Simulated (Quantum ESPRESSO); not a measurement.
**BaTe: deformation potentials from strained cells**

What does a small strain do to the gap and valleys of BaTe? The cell was relaxed beforehand at this level; its volume lies 9.4 % under that of the starting entry.

Calculated with Quantum ESPRESSO 7.5; DFT LDA, scalar-relativistic, plane waves, GBRV ultrasoft pseudopotentials.

Report form: the programs' logs are mostly left out.

### Step 1. The structure

The structure is cubic, space group Pm-3m (No. 221). Conventional cell: a = 4.124 Å, b = 4.124 Å, c = 4.124 Å, α = 90.00°, β = 90.00°, γ = 90.00°. Ba has 8 Te at 3.57 Å nearest. Nearest to Te lie 8 Ba at 3.57 Å. Farther neighbours and most contacts between anions are not listed.

### Step 2. Ground state

The self-consistent density of the unstrained cell, on which its band runs build.

Contents of scf.in:

```
 &control
    calculation='scf',
    prefix='x',
    outdir='./tmp',
    pseudo_dir='./pseudo',
    tprnfor=.true.,
    tstress=.true.,
 /
 &system
    ibrav=0,
    nat=2,
    ntyp=2,
    ecutwfc=40.0,
    ecutrho=240.0,
    occupations='fixed',
    nbnd=10,
 /
 &electrons
    conv_thr=1.0d-12,
    mixing_beta=0.7,
    electron_maxstep=100,
 /
ATOMIC_SPECIES
 Ba    137.3270  Ba.upf
 Te    127.6000  Te.upf
CELL_PARAMETERS angstrom
     4.123972874    0.000000000    0.000000000
     0.000000000    4.123972874    0.000000000
     0.000000000    0.000000000    4.123972874
ATOMIC_POSITIONS crystal
 Ba     0.000000000   0.000000000   0.000000000
 Te     0.500000000   0.500000000   0.500000000
K_POINTS automatic
 6 6 6 0 0 0
```

Command:

```bash
$ OMP_NUM_THREADS=1 mpirun -n 4 pw.x -nk 4 -in scf.in > scf.out
```

Run time: 6.2 s. Hardware: 4 MPI ranks of Intel Xeon Platinum 8488C (Sapphire Rapids), shared host; peak memory 0.11 GiB; 24 s of CPU time.

Numbers from this step:

```
free energy                  : -1321.6236 eV
energy per atom              : -660.8118 eV
volume per atom              : 35.07 Å³
pressure                     : -0.019 GPa
gap on the ground-state mesh : 0.4905 eV
```

At this level the gap is 0.49 eV on the k-mesh of the self-consistent run, which can miss the band edges.

### Step 3. Curvature at the band edges

Central differences along 13 directions give the curvature at each extremum. Two step lengths are used, which the caption names.

Contents of bands.in:

```
 &control
  verbosity = 'high'
    calculation='bands',
    prefix='x',
    outdir='./tmp',
    pseudo_dir='./pseudo',
 /
 &system
  nbnd = 16
    ibrav=0,
    nat=2,
    ntyp=2,
    ecutwfc=40.0,
    ecutrho=240.0,
    occupations='fixed',
 /
 &electrons
  diago_full_acc = .true.
  diago_thr_init = 1.0d-9
    conv_thr=1.0d-12,
    mixing_beta=0.7,
    electron_maxstep=100,
 /
ATOMIC_SPECIES
 Ba    137.3270  Ba.upf
 Te    127.6000  Te.upf
CELL_PARAMETERS angstrom
     4.123972874    0.000000000    0.000000000
     0.000000000    4.123972874    0.000000000
     0.000000000    0.000000000    4.123972874
ATOMIC_POSITIONS crystal
 Ba     0.000000000   0.000000000   0.000000000
 Te     0.500000000   0.500000000   0.500000000
K_POINTS crystal
 212
   0.000000000  0.000000000  0.000000000 1
   0.005250805  0.000000000  0.000000000 1
   0.000000000  0.005250805  0.000000000 1
   0.000000000  0.000000000  0.005250805 1
   0.003712880  0.003712880  0.000000000 1
   0.003712880 -0.003712880  0.000000000 1
   0.003712880  0.000000000  0.003712880 1
   0.003712880  0.000000000 -0.003712880 1
      [... 204 more points cut here ...]
```

Command:

```bash
$ OMP_NUM_THREADS=1 mpirun -n 4 pw.x -nk 4 -in bands.in > bands.out
```

Run time: 16 s. Hardware: 4 MPI ranks; peak memory 0.09 GiB; 63 s of CPU time.

Numbers from this step:

* gap: 0.4905 eV
* least direct gap at the extrema: 0.8074 eV

Principal masses from central differences at 0.008 and 0.03 1/Å; none where several bands meet, where no mass tensor could be fitted or where the gap at the point is too small for a parabola; 0.04 and 0.08 1/Å away from Γ, extrapolated to zero step, since the plane-wave count jumps with k. Band extrema:

| band | point | k1 | k2 | k3 | valleys in the zone | degeneracy | E - E_VBM (eV) | direct gap there (eV) | m1 (m_e) | m2 (m_e) | m3 (m_e) | DOS mass of one valley (m_e) | conductivity mass (m_e) | non-parabolicity (1/eV) |
| --- | --- | --- | --- | --- | --- | --- | --- | --- | --- | --- | --- | --- | --- | --- |
| conduction | Γ | 0 | 0 | 0 | 1 | 2 | 0.4905 | 0.8271 | - | - | - | - | - | - |
| conduction | M | 0 | -0.5 | -0.5 | 3 | 1 | 0.8074 | 0.8074 | 0.338 | 0.338 | 0.348 | 0.341 | 0.341 | - |
| valence | M | 0 | -0.5 | -0.5 | 3 | 1 | 0 | 0.8074 | 0.116 | 0.586 | 0.586 | 0.342 | 0.25 | 0.57 |
| valence | Γ | 0 | 0 | 0 | 1 | 3 | -0.3366 | 0.8271 | - | - | - | - | - | - |

The refined gap is 0.490 eV, within a few meV of the value on the ground-state mesh. Spin–orbit coupling is left out, and with these heavy atoms it can move the edges and change the masses.

### Step 4. Ground state of the strained cell: uniform, +1 %

Uniform scaling of the cell gives the volume potentials and the stiffness against it.

The cell differs from the one that the last finished run ended in (a 4.124 → 4.165 Å, b 4.124 → 4.165 Å, c 4.124 → 4.165 Å).

scf.in, as its differences from that of step 2:

```diff
@@ -18,3 +18,3 @@
  &electrons
-    conv_thr=1.0d-12,
+    conv_thr=1.0d-10,
     mixing_beta=0.7,
@@ -26,5 +26,5 @@
 CELL_PARAMETERS angstrom
-     4.123972874    0.000000000    0.000000000
-     0.000000000    4.123972874    0.000000000
-     0.000000000    0.000000000    4.123972874
+     4.165212603    0.000000000    0.000000000
+     0.000000000    4.165212603    0.000000000
+     0.000000000    0.000000000    4.165212603
 ATOMIC_POSITIONS crystal
```

Command:

```bash
$ OMP_NUM_THREADS=1 mpirun -n 4 pw.x -nk 4 -in scf.in > scf.out
```

It took 5.5 s on 4 MPI ranks; peak memory 0.22 GiB; 21 s of CPU time.

The run ends at a pressure of -1.14 GPa.

### Step 5. Strained cell: uniform, +1 %

The levels at the band extrema in this cell.

Contents of bands.in:

```
 &control
  verbosity = 'high'
    calculation='bands',
    prefix='x',
    outdir='./tmp',
    pseudo_dir='./pseudo',
 /
 &system
  nbnd = 15
    ibrav=0,
    nat=2,
    ntyp=2,
    ecutwfc=40.0,
    ecutrho=240.0,
    occupations='fixed',
 /
 &electrons
  diago_full_acc = .true.
  diago_thr_init = 1.0d-9
    conv_thr=1.0d-10,
    mixing_beta=0.7,
    electron_maxstep=100,
 /
ATOMIC_SPECIES
 Ba    137.3270  Ba.upf
 Te    127.6000  Te.upf
CELL_PARAMETERS angstrom
     4.165212603    0.000000000    0.000000000
     0.000000000    4.165212603    0.000000000
     0.000000000    0.000000000    4.165212603
ATOMIC_POSITIONS crystal
 Ba     0.000000000   0.000000000   0.000000000
 Te     0.500000000   0.500000000   0.500000000
K_POINTS crystal
 7
   0.000000000  0.000000000  0.000000000 1
   0.000000000  0.500000000  0.500000000 1
   0.500000000  0.000000000  0.500000000 1
   0.500000000  0.500000000  0.000000000 1
   0.000000000  0.500000000  0.500000000 1
   0.500000000  0.000000000  0.500000000 1
   0.500000000  0.500000000  0.000000000 1
```

Command:

```bash
$ OMP_NUM_THREADS=1 mpirun -n 4 pw.x -nk 4 -in bands.in > bands.out
```

Elapsed: 2.2 s, on 4 MPI ranks; peak memory 0.22 GiB; 8 s of CPU time.

From the highest filled level of the list; bands 1 to 8 are filled. Levels at the listed points:

| k1 | k2 | k3 | band 6 (eV) | band 7 (eV) | band 8 (eV) | band 9 (eV) | band 10 (eV) | band 11 (eV) |
| --- | --- | --- | --- | --- | --- | --- | --- | --- |
| 0 | 0 | 0 | -0.3426 | -0.3426 | -0.3426 | 0.5679 | 0.5679 | 2.573 |
| 0 | 0.5 | 0.5 | -2.084 | -2.084 | 0 | 0.8348 | 2.58 | 2.921 |
| 0.5 | 0 | 0.5 | -2.084 | -2.084 | 0 | 0.8348 | 2.58 | 2.921 |
| 0.5 | 0.5 | 0 | -2.084 | -2.084 | 0 | 0.8348 | 2.58 | 2.921 |
| 0 | 0.5 | 0.5 | -2.084 | -2.084 | 0 | 0.8348 | 2.58 | 2.921 |
| 0.5 | 0 | 0.5 | -2.084 | -2.084 | 0 | 0.8348 | 2.58 | 2.921 |
| 0.5 | 0.5 | 0 | -2.084 | -2.084 | 0 | 0.8348 | 2.58 | 2.921 |

### Step 6. Ground state of the strained cell: uniform, -1 %

The same strain reversed: the difference of the two runs gives the linear term.

The cell differs from the one that the last finished run ended in (a 4.165 → 4.083 Å, b 4.165 → 4.083 Å, c 4.165 → 4.083 Å).

scf.in, as its differences from that of step 4:

```diff
@@ -26,5 +26,5 @@
 CELL_PARAMETERS angstrom
-     4.165212603    0.000000000    0.000000000
-     0.000000000    4.165212603    0.000000000
-     0.000000000    0.000000000    4.165212603
+     4.082733145    0.000000000    0.000000000
+     0.000000000    4.082733145    0.000000000
+     0.000000000    0.000000000    4.082733145
 ATOMIC_POSITIONS crystal
```

Command:

```bash
$ OMP_NUM_THREADS=1 mpirun -n 4 pw.x -nk 4 -in scf.in > scf.out
```

Elapsed: 5.1 s, on 4 MPI ranks; peak memory 0.22 GiB.

The run ends at a pressure of 1.28 GPa.

### Step 7. Strained cell: uniform, -1 %

bands.in, as its differences from that of step 5:

```diff
@@ -27,5 +27,5 @@
 CELL_PARAMETERS angstrom
-     4.165212603    0.000000000    0.000000000
-     0.000000000    4.165212603    0.000000000
-     0.000000000    0.000000000    4.165212603
+     4.082733145    0.000000000    0.000000000
+     0.000000000    4.082733145    0.000000000
+     0.000000000    0.000000000    4.082733145
 ATOMIC_POSITIONS crystal
```

Command:

```bash
$ OMP_NUM_THREADS=1 mpirun -n 4 pw.x -nk 4 -in bands.in > bands.out
```

Elapsed: 2.2 s, on 4 MPI ranks; peak memory 0.22 GiB; 7.9 s of CPU time.

From the highest filled level of the list; bands 1 to 8 are filled. Levels at the listed points:

| k1 | k2 | k3 | band 6 (eV) | band 7 (eV) | band 8 (eV) | band 9 (eV) | band 10 (eV) | band 11 (eV) |
| --- | --- | --- | --- | --- | --- | --- | --- | --- |
| 0 | 0 | 0 | -0.3285 | -0.3285 | -0.3285 | 0.4076 | 0.4076 | 2.967 |
| 0 | 0.5 | 0.5 | -2.158 | -2.158 | 0 | 0.7778 | 2.67 | 2.913 |
| 0.5 | 0 | 0.5 | -2.158 | -2.158 | 0 | 0.7778 | 2.67 | 2.913 |
| 0.5 | 0.5 | 0 | -2.158 | -2.158 | 0 | 0.7778 | 2.67 | 2.913 |
| 0 | 0.5 | 0.5 | -2.158 | -2.158 | 0 | 0.7778 | 2.67 | 2.913 |
| 0.5 | 0 | 0.5 | -2.158 | -2.158 | 0 | 0.7778 | 2.67 | 2.913 |
| 0.5 | 0.5 | 0 | -2.158 | -2.158 | 0 | 0.7778 | 2.67 | 2.913 |

### Step 8. Ground state of the strained cell: along z, +1 %

A stretch along z lowers the symmetry: it can split degenerate edges and shift valleys on the z axis against those on x and y.

The cell differs from the one that the last finished run ended in (a 4.083 → 4.124 Å, b 4.083 → 4.124 Å, c 4.083 → 4.165 Å).

scf.in, as its differences from that of step 6:

```diff
@@ -26,5 +26,5 @@
 CELL_PARAMETERS angstrom
-     4.082733145    0.000000000    0.000000000
-     0.000000000    4.082733145    0.000000000
-     0.000000000    0.000000000    4.082733145
+     4.123972874    0.000000000    0.000000000
+     0.000000000    4.123972874    0.000000000
+     0.000000000    0.000000000    4.165212603
 ATOMIC_POSITIONS crystal
```

Command:

```bash
$ OMP_NUM_THREADS=1 mpirun -n 4 pw.x -nk 4 -in scf.in > scf.out
```

Elapsed: 6.7 s, on 4 MPI ranks; peak memory 0.22 GiB.

The run ends at a pressure of -0.41 GPa.

### Step 9. Strained cell: along z, +1 %

bands.in, as its differences from that of step 7:

```diff
@@ -27,5 +27,5 @@
 CELL_PARAMETERS angstrom
-     4.082733145    0.000000000    0.000000000
-     0.000000000    4.082733145    0.000000000
-     0.000000000    0.000000000    4.082733145
+     4.123972874    0.000000000    0.000000000
+     0.000000000    4.123972874    0.000000000
+     0.000000000    0.000000000    4.165212603
 ATOMIC_POSITIONS crystal
```

Command:

```bash
$ OMP_NUM_THREADS=1 mpirun -n 4 pw.x -nk 4 -in bands.in > bands.out
```

It took 2.3 s on 4 MPI ranks; peak memory 0.22 GiB; 8.2 s of CPU time.

From the highest filled level of the list; bands 1 to 8 are filled. Levels at the listed points:

| k1 | k2 | k3 | band 6 (eV) | band 7 (eV) | band 8 (eV) | band 9 (eV) | band 10 (eV) | band 11 (eV) |
| --- | --- | --- | --- | --- | --- | --- | --- | --- |
| 0 | 0 | 0 | -0.4271 | -0.3363 | -0.3363 | 0.4812 | 0.4945 | 2.672 |
| 0 | 0.5 | 0.5 | -2.156 | -2.118 | 0 | 0.7755 | 2.619 | 2.9 |
| 0.5 | 0 | 0.5 | -2.156 | -2.118 | 0 | 0.7755 | 2.619 | 2.9 |
| 0.5 | 0.5 | 0 | -2.139 | -2.139 | -0.0824 | 0.8145 | 2.503 | 2.827 |
| 0 | 0.5 | 0.5 | -2.156 | -2.118 | 0 | 0.7755 | 2.619 | 2.9 |
| 0.5 | 0 | 0.5 | -2.156 | -2.118 | 0 | 0.7755 | 2.619 | 2.9 |
| 0.5 | 0.5 | 0 | -2.139 | -2.139 | -0.0824 | 0.8145 | 2.503 | 2.827 |

### Step 10. Ground state of the strained cell: along z, -1 %

The cell differs from the one that the last finished run ended in (c 4.165 → 4.083 Å).

scf.in, as its differences from that of step 8:

```diff
@@ -28,3 +28,3 @@
      0.000000000    4.123972874    0.000000000
-     0.000000000    0.000000000    4.165212603
+     0.000000000    0.000000000    4.082733145
 ATOMIC_POSITIONS crystal
```

Command:

```bash
$ OMP_NUM_THREADS=1 mpirun -n 4 pw.x -nk 4 -in scf.in > scf.out
```

The job ended after 6.1 s (4 MPI ranks; peak memory 0.22 GiB; 23 s of CPU time).

The run ends at a pressure of 0.39 GPa.

### Step 11. Strained cell: along z, -1 %

bands.in, as its differences from that of step 9:

```diff
@@ -29,3 +29,3 @@
      0.000000000    4.123972874    0.000000000
-     0.000000000    0.000000000    4.165212603
+     0.000000000    0.000000000    4.082733145
 ATOMIC_POSITIONS crystal
```

Command:

```bash
$ OMP_NUM_THREADS=1 mpirun -n 4 pw.x -nk 4 -in bands.in > bands.out
```

It took 2.3 s on 4 MPI ranks; peak memory 0.22 GiB; 8.1 s of CPU time.

From the highest filled level of the list; bands 1 to 8 are filled. Levels at the listed points:

| k1 | k2 | k3 | band 6 (eV) | band 7 (eV) | band 8 (eV) | band 9 (eV) | band 10 (eV) | band 11 (eV) |
| --- | --- | --- | --- | --- | --- | --- | --- | --- |
| 0 | 0 | 0 | -0.4231 | -0.4231 | -0.3288 | 0.3983 | 0.4111 | 2.773 |
| 0 | 0.5 | 0.5 | -2.214 | -2.173 | -0.0858 | 0.7524 | 2.541 | 2.801 |
| 0.5 | 0 | 0.5 | -2.214 | -2.173 | -0.0858 | 0.7524 | 2.541 | 2.801 |
| 0.5 | 0.5 | 0 | -2.189 | -2.189 | 0 | 0.7145 | 2.662 | 2.926 |
| 0 | 0.5 | 0.5 | -2.214 | -2.173 | -0.0858 | 0.7524 | 2.541 | 2.801 |
| 0.5 | 0 | 0.5 | -2.214 | -2.173 | -0.0858 | 0.7524 | 2.541 | 2.801 |
| 0.5 | 0.5 | 0 | -2.189 | -2.189 | 0 | 0.7145 | 2.662 | 2.926 |

### Step 12. Ground state of the strained cell: shear along [111], +1 %

A shear along [111] gives the trigonal potential and C44.

The cell differs from the one that the last finished run ended in (c 4.083 → 4.124 Å, α 90.0 → 88.8°, β 90.0 → 88.8°, γ 90.0 → 88.8°).

scf.in, as its differences from that of step 10:

```diff
@@ -26,5 +26,5 @@
 CELL_PARAMETERS angstrom
-     4.123972874    0.000000000    0.000000000
-     0.000000000    4.123972874    0.000000000
-     0.000000000    0.000000000    4.082733145
+     4.123972874    0.041239729    0.041239729
+     0.041239729    4.123972874    0.041239729
+     0.041239729    0.041239729    4.123972874
 ATOMIC_POSITIONS crystal
```

Command:

```bash
$ OMP_NUM_THREADS=1 mpirun -n 4 pw.x -nk 4 -in scf.in > scf.out
```

Wall time 6 s (4 MPI ranks); peak memory 0.22 GiB; 23 s of CPU time.

The run ends at a pressure of 0.04 GPa.

### Step 13. Strained cell: shear along [111], +1 %

bands.in, as its differences from that of step 11:

```diff
@@ -27,5 +27,5 @@
 CELL_PARAMETERS angstrom
-     4.123972874    0.000000000    0.000000000
-     0.000000000    4.123972874    0.000000000
-     0.000000000    0.000000000    4.082733145
+     4.123972874    0.041239729    0.041239729
+     0.041239729    4.123972874    0.041239729
+     0.041239729    0.041239729    4.123972874
 ATOMIC_POSITIONS crystal
```

Command:

```bash
$ OMP_NUM_THREADS=1 mpirun -n 4 pw.x -nk 4 -in bands.in > bands.out
```

Wall time 2.3 s (4 MPI ranks); peak memory 0.22 GiB; 8.2 s of CPU time.

From the highest filled level of the list; bands 1 to 8 are filled. Levels at the listed points:

| k1 | k2 | k3 | band 6 (eV) | band 7 (eV) | band 8 (eV) | band 9 (eV) | band 10 (eV) | band 11 (eV) |
| --- | --- | --- | --- | --- | --- | --- | --- | --- |
| 0 | 0 | 0 | -0.3384 | -0.3384 | -0.3276 | 0.4962 | 0.4962 | 2.755 |
| 0 | 0.5 | 0.5 | -2.158 | -2.076 | 0 | 0.8067 | 2.59 | 2.933 |
| 0.5 | 0 | 0.5 | -2.158 | -2.076 | 0 | 0.8067 | 2.59 | 2.933 |
| 0.5 | 0.5 | 0 | -2.158 | -2.076 | 0 | 0.8067 | 2.59 | 2.933 |
| 0 | 0.5 | 0.5 | -2.158 | -2.076 | 0 | 0.8067 | 2.59 | 2.933 |
| 0.5 | 0 | 0.5 | -2.158 | -2.076 | 0 | 0.8067 | 2.59 | 2.933 |
| 0.5 | 0.5 | 0 | -2.158 | -2.076 | 0 | 0.8067 | 2.59 | 2.933 |

(Part 1 of 2 ends here.)

[Launcher and loader lines and one remark on files are left out of these logs.]

[Logs are printed without paths, hosts, clocks, repeated set-up lines and the standing remarks that a program may print on its own settings, such as how far it seeks lower states.]

[Hosts, paths, dates, database ids (printed as entryN), source tags and the programs' standing remarks are cut or masked in the printed files.]
